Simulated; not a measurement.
## Collinear magnetic orders of GdGe: cost of one run

PBEsol with U = 6 eV on Gd f; plane-wave spin-polarised DFT, collinear, default PAW files, self-consistent single point. The cell holds 8 atoms.

The cell is doubled to 8 atoms to hold this order.

The input, input.yaml:

```yaml
crystal:
  lattice:
    - [4.2934952166, -10.8717431134, 0.0]
    - [4.2934952166, 0.0, 0.0]
    - [2.1467476083, -5.4358715567, 4.00180246]
  atoms:
    - { symbol: Gd, position: [0.51587884, 0.85912116, 0.25], spin: 7.0 }
    - { symbol: Gd, position: [0.01587884, 0.85912116, 0.25], spin: -7.0 }
    - { symbol: Gd, position: [0.98412116, 0.14087884, 0.75], spin: 7.0 }
    - { symbol: Gd, position: [0.48412116, 0.14087884, 0.75], spin: -7.0 }
    - { symbol: Ge, position: [0.79455526, 0.58044474, 0.25] }
    - { symbol: Ge, position: [0.29455526, 0.58044474, 0.25] }
    - { symbol: Ge, position: [0.70544474, 0.41955526, 0.75] }
    - { symbol: Ge, position: [0.20544474, 0.41955526, 0.75] }
magnetization:
  spin_polarized: true
kpoints:
  mp_grid: { grid: [5, 10, 10] }
hamiltonian:
  xc: pbesol
  hubbard:
    sites: [{ species: Gd, l: f, u_eff: 6.0 }]
    projectors: ortho-atomic
scf:
  occupations: { method: fermi_dirac, width: 0.1 }
  lower_state_search: "off"
checkpoint:
  write: ground.run
  compress: false
  write_wavefunctions: false
  write_every: 100000
```

On the command line:

```bash
$ dft run input.yaml --threads 4 --pin off --max-ram 8192MiB --backend cpu --events-out ev --progress --plain --runs-dir out
```

The cutoff in use is 420 eV. For reference, a run of the same kind (4 atoms, 186 k-points, 47 bands, 1,837 plane waves and two spins; 18 SCF cycles) took 80 s and 1.6 GiB on the same hardware.

What time and memory should one allow on 4 threads of Intel Xeon Platinum 8259CL at 2.50GHz (Skylake/Cascade Lake), shared host?

A cutoff of 420 eV is a sphere of radius 10.5 Å⁻¹, so a cell of 187 Å³ holds about V·G³/6π² = 3,651 plane waves. Symmetry cuts the 5×10×10 mesh from 500 to 141 points. The run has 141 k-points, 94 bands, 3,657 plane waves and two spins. Taking the work of a cycle as k-points × spins × bands × plane waves, that is 3 times the reference, or 4 min at the reference's 18 cycles. The run needed 17 SCF cycles, which makes it about 3.8 min. One copy of the wavefunctions takes 1.4 GiB at 16 bytes a coefficient, against 0.48 GiB in the reference; grids, projectors and work arrays come on top. Measured: about 2.1 min, with a peak of 3.7 GiB. The run was quicker than this simple count says.

[Logs and program files are shortened in this print: banners, set-up blocks, solver, clock and traceback lines can be left out without a mark of their own.]

[Logs are printed without paths, hosts, clocks, repeated set-up lines and the standing remarks that a program may print on its own settings, such as how far it seeks lower states.]

[Hosts, paths, dates, database ids (printed as entryN), source tags and the programs' standing remarks are cut or masked in the printed files.]

[Where a cell is said to come from a database of computed structures, the database is the Materials Project.]
